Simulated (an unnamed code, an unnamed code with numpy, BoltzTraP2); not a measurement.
# Band extrema and thermoelectric coefficients of NaC, part 3 of 4

Aim: where do the bands of NaC have their extrema, how heavy are electrons and holes, and what Seebeck coefficient follows?

unnamed code; DFT PBE, scalar-relativistic, plane waves, PAW.

So far, gap on the ground-state mesh (eV): step 2 (a first look on a coarse mesh) 3.68; step 3 (rough relaxation) 3.51; step 4 (relaxing the structure) 3.50; step 5 (tighter thresholds) 3.50; step 6 (band mesh and path) 3.50. The relaxed cell has a, b, c = 4.174, 5.431, 6.371 Å (conventional setting).

**7. Curvature at the band edges**

The curvature is taken from levels at small steps around each extremum, in 13 directions and at two step lengths.

The input, input.yaml:

```yaml
crystal:
  lattice:
    - [-2.0871819034, 2.7154634193, 3.1853333038]
    - [2.0871819034, -2.7154634193, 3.1853333038]
    - [2.0871819034, 2.7154634193, -3.1853333038]
  atoms:
    - { symbol: Na, position: [0.7551457226, 0.7551457226, 0.0] }
    - { symbol: Na, position: [0.2448542774, 0.2448542774, 0.0] }
    - { symbol: C, position: [0.6161670949, 0.0, 0.6161670949] }
    - { symbol: C, position: [0.3838329051, 0.0, 0.3838329051] }
kpoints:
  mp_grid: { grid: [8, 8, 8] }
hamiltonian:
  xc: pbe
scf:
  occupations: { method: gaussian, width: 0.01 }
  n_extra_bands: 10
output:
  eigenvalues: true
  eigenstates:
    kpoints:
      - [0.0, 0.0, -0.5]
      - [-0.002657483, 0.002657483, -0.497342517]
      - [0.003457435, -0.003457435, -0.496542565]
      - [0.004055692, 0.004055692, -0.504055692]
      - [0.000565652, -0.000565652, -0.4956761]
      - [-0.0043239, 0.0043239, -0.500565652]
      - [0.000988684, 0.004746931, -0.500988684]
      - [-0.004746931, -0.000988684, -0.495253069]
      [... 151 more points cut here ...]
checkpoint:
  read: start.run
  write: ck
  compress: false
  write_wavefunctions: false
  write_every: 100000
```

Started as:

```
$ dft run input.yaml --threads 2 --pin off --max-ram 5120MiB --backend cpu --events-out ev --progress --plain --runs-dir out
```

Numbers of over 12 decimals in the logs are rounded to 6 here.

Output:

```text
[...]
Crystal: 4 atoms, lattice volume = 72.214 Å³
Basis set: ecut = 420 eV, 1389 PW (Γ)
Bands: 23, of which v1, the nominal top of the filled ones, is band 13 counted from 1 (12 counted from 0)
Symmetry: 8 space group operations
[...]
k-points: 95 of 512
[...]
SCF iter   2: F=-3473.832526 eV  HF=-3473.832526 eV  |F-HF|=5.62e-9  |Δ(HF+E_count)|=   2.61e-8  Δρ=2.30e-6  dr2=1.16e-9  ethr=2.74e-11  ⟨swp⟩=4.7  Hψ=6361  notcnv=0
SCF 1 converged in 2 iterations: F = -3473.832526 eV  dr2 = 1.16e-9
[...]
SCF converged after 2 iterations
Free energy (F): -3473.832526 eV
[...]
Internal energy: -3473.832526 eV  (E = F + TS)
E sigma→0 (E₀):  -3473.832526 eV
Fermi energy:    3.068218 eV
[...]
--- Band table (eV; the first three rows and the last of 95) ---
  k-point 0: bands = [... 9 lower, -1.3328, -0.2260, 0.5506, 0.6470, 5.7159, 7.0300, 7.1576, 10.4335, ... 6 higher]
  k-point 1: bands = [... 9 lower, -1.4739, -0.1014, 0.4994, 0.6715, 5.8018, 6.7167, 7.2394, 10.3892, ... 6 higher]
  k-point 2: bands = [... 9 lower, -1.6910, -0.0587, 0.3841, 0.8801, 5.8492, 5.9782, 7.7536, 10.6303, ... 6 higher]
  k-point 94: bands = [... 9 lower, -1.8406, -0.5173, 0.4151, 0.8836, 7.1397, 8.0547, 8.0599, 8.3148, ... 6 higher]
```

Wall time 5.6 s (2 threads of Arm Neoverse V2, shared host); peak memory 0.38 GiB.

Numbers from this step:

* gap: 3.502 eV
* least direct gap at the extrema: 3.535 eV

Principal masses from central differences at 0.008 and 0.03 1/Å; none where several bands meet, where no mass tensor could be fitted or where the gap at the point is too small for a parabola. Band extrema:

```csv
band,point,k1,k2,k3,valleys in the zone,degeneracy,E - E_VBM (eV),direct gap there (eV),m1 (m_e),m2 (m_e),m3 (m_e),DOS mass of one valley (m_e),conductivity mass (m_e),non-parabolicity (1/eV)
conduction,T,0,0,-0.5,2,1,3.502,3.535,0.727,0.737,1.33,0.893,0.861,-
conduction,Γ,0,0,0,1,1,4.399,5.069,0.895,1.79,4.78,1.97,1.59,-
valence,W,0.25,0.25,0.25,2,1,0,3.808,0.89,5.12,12.6,3.86,2.15,-
```

Cartesian directions of the cell. Directional masses, by row:

```
      band  point  branch from the edge  offset from the edge (eV)  m along 100 (m_e)  m along 010 (m_e)  m along 001 (m_e)  m along 110 (m_e)  m along 101 (m_e)  m along 011 (m_e)  m along 111 (m_e)
conduction      T                     1                          0              0.733              0.729               1.33              0.738              0.945              0.944              0.865
conduction      Γ                     1                          0               1.77                4.8              0.898               2.64                1.2                1.5               1.58
   valence      W                     1                          0               5.09               0.89               12.7               1.52               7.32               1.66               2.14
```

The band alignment (eV, zero at the valence-band maximum):

|  | energy (eV) |
| --- | --- |
| conduction T | 3.50 |
| conduction Γ | 4.40 |
| valence W | 0.00 |

The refined gap is 3.502 eV, within a few meV of the value on the ground-state mesh.

**8. Transport from the interpolated bands**

Boltzmann transport with one relaxation time: doping only moves the chemical potential, and τ drops out of the Seebeck and Hall coefficients.

This step: DFT PBE, scalar-relativistic, plane waves, PAW (unnamed code with numpy post-processing).

This step gave:

| Item | Value |
| --- | --- |
| hole density-of-states mass at 300 K | 8.51 m_e, all valleys |
| electron density-of-states mass at 300 K | 1.46 m_e, all valleys; rough where light |
| gap used | 3.502 eV |

Rigid bands, constant relaxation time; rows that the mesh does not resolve are left out. Transport, by row, the first 40 of 48 rows:

```csv
T (K),"doping (cm^-3, + holes)",mu - E_VBM (eV),S x (uV/K),S y (uV/K),S z (uV/K),sigma/tau x (1/(Ω m s)),sigma/tau y (1/(Ω m s)),sigma/tau z (1/(Ω m s)),kappa_e/tau x (W/(m K s)),kappa_e/tau y (W/(m K s)),kappa_e/tau z (W/(m K s)),S² sigma/tau x (W/(m K² s)),S² sigma/tau y (W/(m K² s)),S² sigma/tau z (W/(m K² s)),"R_H, B along z (cm³/C)",Lorenz number (1e-8 V²/K²),conductivity mass (m_e),minority/majority carriers,mean S with tau ~ 1/DOS (uV/K)
300,-1.00e21,3.729,-52.7,-48.8,-24.4,3.68e19,3.36e19,1.20e19,2.67e14,2.39e14,7.42e13,1.02e11,8.00e10,7.13e9,-0.00624,2.35,1.03,1.40e-63,-15.3
300,-3.00e20,3.606,-97.6,-94.3,-82.8,1.14e19,1.09e19,4.99e18,7.54e13,7.16e13,3.02e13,1.09e11,9.68e10,3.42e10,-0.0208,2.17,0.93,5.60e-61,-59.9
300,-1.00e20,3.542,-166.5,-161.4,-152.5,3.77e18,3.73e18,1.82e18,2.32e13,2.26e13,1.02e13,1.05e11,9.71e10,4.24e10,-0.0624,2,0.907,1.90e-59,-121.3
300,-3.00e19,3.498,-259.4,-253.2,-245.4,1.12e18,1.13e18,5.66e17,6.60e12,6.52e12,2.99e12,7.56e10,7.26e10,3.41e10,-0.208,1.9,0.899,3.60e-58,-208.7
300,-1.00e19,3.465,-350.8,-344.1,-336.8,3.73e17,3.79e17,1.91e17,2.16e12,2.14e12,9.86e11,4.59e10,4.49e10,2.16e10,-0.624,1.87,0.897,3.80e-57,-298
300,-3.00e18,3.433,-453.4,-446.5,-439.3,1.12e17,1.14e17,5.74e16,6.43e11,6.39e11,2.95e11,2.30e10,2.27e10,1.11e10,-2.08,1.86,0.896,4.40e-56,-399.7
300,-1.00e18,3.404,-547.7,-540.8,-533.6,3.72e16,3.80e16,1.92e16,2.14e11,2.13e11,9.81e10,1.12e10,1.11e10,5.46e9,-6.24,1.85,0.896,4.10e-55,-493.8
300,-1.00e17,3.344,-745.9,-739.1,-731.9,3.72e15,3.80e15,1.92e15,2.14e10,2.12e10,9.81e9,2.07e9,2.08e9,1.03e9,-62.4,1.85,0.896,4.10e-53,-692
300,1.00e17,0.2259,960.5,963.7,979.5,4.02e14,2.58e15,7.36e13,1.74e9,1.17e10,5.47e8,3.71e8,2.40e9,70600000,53.2,1.52,2.77,4.10e-53,930.2
300,1.00e18,0.1663,762.1,765.3,781.2,4.02e15,2.58e16,7.36e14,1.74e10,1.17e11,5.46e9,2.33e9,1.51e10,4.49e8,5.32,1.52,2.77,4.10e-55,731.9
300,3.00e18,0.1379,667.5,670.7,686.6,1.20e16,7.74e16,2.21e15,5.23e10,3.51e11,1.64e10,5.37e9,3.48e10,1.04e9,1.77,1.52,2.77,4.50e-56,637.3
300,1.00e19,0.1067,563.8,567,583.1,4.02e16,2.58e17,7.35e15,1.74e11,1.17e12,5.46e10,1.28e10,8.29e10,2.50e9,0.531,1.53,2.77,4.10e-57,533.8
300,3.00e19,0.078,469.3,472.5,489.3,1.20e17,7.73e17,2.20e16,5.23e11,3.51e12,1.64e11,2.65e10,1.73e11,5.27e9,0.177,1.53,2.77,4.50e-58,439.8
300,1.00e20,0.046,366.1,369.3,388.4,4.00e17,2.57e18,7.27e16,1.74e12,1.17e13,5.42e11,5.36e10,3.50e11,1.10e10,0.0529,1.53,2.78,3.90e-59,338.5
300,3.00e20,0.015,273,276.1,301.3,1.19e18,7.65e18,2.15e17,5.21e12,3.52e13,1.60e12,8.85e10,5.83e11,1.95e10,0.0175,1.55,2.8,3.90e-60,250.1
300,1.00e21,-0.0252,172.9,176.1,216.7,3.85e18,2.50e19,7.15e17,1.75e13,1.20e14,5.11e12,1.15e11,7.74e11,3.36e10,0.00509,1.61,2.86,2.50e-61,161.6
600,-1.00e21,3.714,-102.2,-93.7,-45.6,3.64e19,3.25e19,1.03e19,4.98e14,4.21e14,9.39e13,3.81e11,2.85e11,2.14e10,-0.00624,2.13,1.07,1.10e-31,-45.1
600,-3.00e20,3.582,-170.9,-164,-134.1,1.12e19,1.05e19,4.32e18,1.44e14,1.28e14,3.74e13,3.28e11,2.82e11,7.76e10,-0.0208,1.98,0.975,4.60e-30,-111.5
600,-1.00e20,3.501,-253.3,-246.1,-221.1,3.75e18,3.58e18,1.57e18,4.61e13,4.16e13,1.32e13,2.41e11,2.17e11,7.68e10,-0.0625,1.89,0.95,6.60e-29,-192.1
600,-3.00e19,3.43,-352.4,-345,-321.7,1.12e18,1.08e18,4.86e17,1.36e13,1.23e13,4.01e12,1.40e11,1.29e11,5.03e10,-0.208,1.85,0.942,8.80e-28,-290.1
600,-1.00e19,3.37,-445.8,-438.2,-415.4,3.75e17,3.62e17,1.63e17,4.49e12,4.10e12,1.34e12,7.45e10,6.95e10,2.82e10,-0.625,1.84,0.939,8.30e-27,-383
600,-3.00e18,3.307,-549,-541.5,-518.8,1.12e17,1.09e17,4.92e16,1.34e12,1.23e12,4.03e11,3.39e10,3.18e10,1.32e10,-2.08,1.84,0.939,9.40e-26,-486.1
600,-1.00e18,3.25,-643.6,-636,-613.4,3.75e16,3.62e16,1.64e16,4.48e11,4.09e11,1.34e11,1.55e10,1.46e10,6.17e9,-6.25,1.83,0.938,8.50e-25,-580.6
600,-1.00e17,3.131,-841.9,-834.4,-811.8,3.75e15,3.62e15,1.64e15,4.48e10,4.09e10,1.34e10,2.66e9,2.52e9,1.08e9,-62.5,1.83,0.938,8.50e-23,-778.9
600,1.00e17,0.5034,1015,1022,1075,3.47e14,2.33e15,9.10e13,2.29e9,1.64e10,9.97e8,3.58e8,2.43e9,1.05e8,48.3,1.19,3.05,8.50e-23,1010
600,1.00e18,0.3843,816.5,823.7,877,3.47e15,2.33e16,9.10e14,2.29e10,1.64e11,9.97e9,2.32e9,1.58e10,6.99e8,4.83,1.19,3.05,8.50e-25,811.7
600,3.00e18,0.3275,721.8,729,782.3,1.04e16,6.99e16,2.73e15,6.86e10,4.92e11,2.99e10,5.43e9,3.71e10,1.67e9,1.61,1.19,3.06,9.50e-26,717
600,1.00e19,0.2652,618,625.3,678.6,3.47e16,2.33e17,9.10e15,2.29e11,1.64e12,9.97e10,1.33e10,9.10e10,4.19e9,0.483,1.19,3.06,8.50e-27,613.3
600,3.00e19,0.2081,523.4,530.6,584,1.04e17,6.98e17,2.73e16,6.86e11,4.93e12,2.99e11,2.85e10,1.97e11,9.32e9,0.161,1.19,3.06,9.40e-28,518.8
600,1.00e20,0.1451,419.6,426.9,480.4,3.46e17,2.32e18,9.13e16,2.29e12,1.64e13,9.98e11,6.10e10,4.23e11,2.11e10,0.0482,1.19,3.06,8.30e-29,415.3
600,3.00e20,0.086,324.8,332.2,386.2,1.03e18,6.94e18,2.76e17,6.89e12,4.95e13,3.00e12,1.09e11,7.66e11,4.12e10,0.016,1.2,3.08,8.90e-30,321.5
600,1.00e21,0.0156,220.5,228.3,283.2,3.36e18,2.27e19,9.54e17,2.32e13,1.67e14,1.02e13,1.63e11,1.19e12,7.65e10,0.00468,1.23,3.12,6.80e-31,220.1
900,-1.00e21,3.692,-141.7,-128.9,-67.3,3.60e19,3.11e19,8.59e18,6.84e14,5.39e14,9.72e13,7.24e11,5.17e11,3.88e10,-0.00625,1.94,1.12,6.00e-21,-77.8
900,-3.00e20,3.543,-224,-212.7,-165.1,1.10e19,9.97e18,3.53e18,2.05e14,1.67e14,3.51e13,5.53e11,4.51e11,9.63e10,-0.0208,1.84,1.03,1.40e-19,-153.9
900,-1.00e20,3.439,-311.3,-300.2,-257.1,3.69e18,3.39e18,1.28e18,6.75e13,5.59e13,1.23e13,3.58e11,3.06e11,8.49e10,-0.0625,1.8,1.01,1.60e-18,-239.9
900,-3.00e19,3.339,-412.3,-401.3,-359.8,1.11e18,1.02e18,3.97e17,2.01e13,1.68e13,3.77e12,1.89e11,1.65e11,5.14e10,-0.208,1.78,1,1.90e-17,-340.5
900,-1.00e19,3.252,-506.2,-495.2,-454.2,3.70e17,3.42e17,1.34e17,6.70e12,5.59e12,1.26e12,9.48e10,8.39e10,2.75e10,-0.625,1.78,0.999,1.80e-16,-434.2
900,-3.00e18,3.158,-609.6,-598.6,-557.8,1.11e17,1.03e17,4.02e16,2.01e12,1.68e12,3.80e11,4.13e10,3.68e10,1.25e10,-2.08,1.78,0.998,2.00e-15,-537.6
900,-1.00e18,3.072,-704.2,-693.2,-652.4,3.70e16,3.43e16,1.34e16,6.69e11,5.58e11,1.27e11,1.84e10,1.65e10,5.70e9,-6.25,1.78,0.998,1.80e-14,-632.2
900,-1.00e17,2.893,-902.6,-891.6,-850.8,3.70e15,3.43e15,1.34e15,6.69e10,5.58e10,1.27e10,3.02e9,2.72e9,9.70e8,-62.5,1.78,0.998,1.80e-12,-830.6
```

Mean of the diagonal. The Seebeck coefficient by p-type doping:

```
p-type doping (cm^-3)  300 K (μV/K)  600 K (μV/K)  900 K (μV/K)
               1.0e17           968          1038          1064
               1.0e18           770           839           865
               3.0e18           675           744           771
               1.0e19           571           641           667
               3.0e19           477           546           572
               1.0e20           375           442           468
               3.0e20           284           348           373
               1.0e21           189           244           269
```

The density of states has structure finer than the step of the table below, so its rows give means over 0.25 eV, whole bins alone (the curve runs from -1.5 to 4.98 eV). Peaks (eV: height): -1.100: 6.50, -0.380: 5.15, 4.580: 3.23.

The density of states by energy, zero at the valence-band maximum; means over each step:

```csv
energy (eV),density of states (states/eV/cell)
-1.25,2.95
-1.00,4.85
-0.75,2.21
-0.50,2.64
-0.25,3.67
0.00,1.41
0.25,0
0.50,0
0.75,0
1.00,0
1.25,0
1.50,0
1.75,0
2.00,0
2.25,0
2.50,0
2.75,0
3.00,0
3.25,0
3.50,0.105
3.75,0.615
4.00,0.954
4.25,1.17
4.50,2.01
4.75,2.44
```

Settings: bands on 12×12×12 points, 1647 star functions (5 a point), sums on 63×72×77; no shift of the gap.

The thermal density-of-states mass of electrons, 1.5 mₑ, agrees with 1.4 mₑ from the curvature and the valley count.

(Part 3 of 4 ends here.)

[Launcher and loader lines and one remark on files are left out of these logs.]

[Logs are printed without paths, hosts, clocks, repeated set-up lines and the standing remarks that a program may print on its own settings, such as how far it seeks lower states.]

[Hosts, paths, dates, database ids (printed as entryN), source tags and the programs' standing remarks are cut or masked in the printed files.]
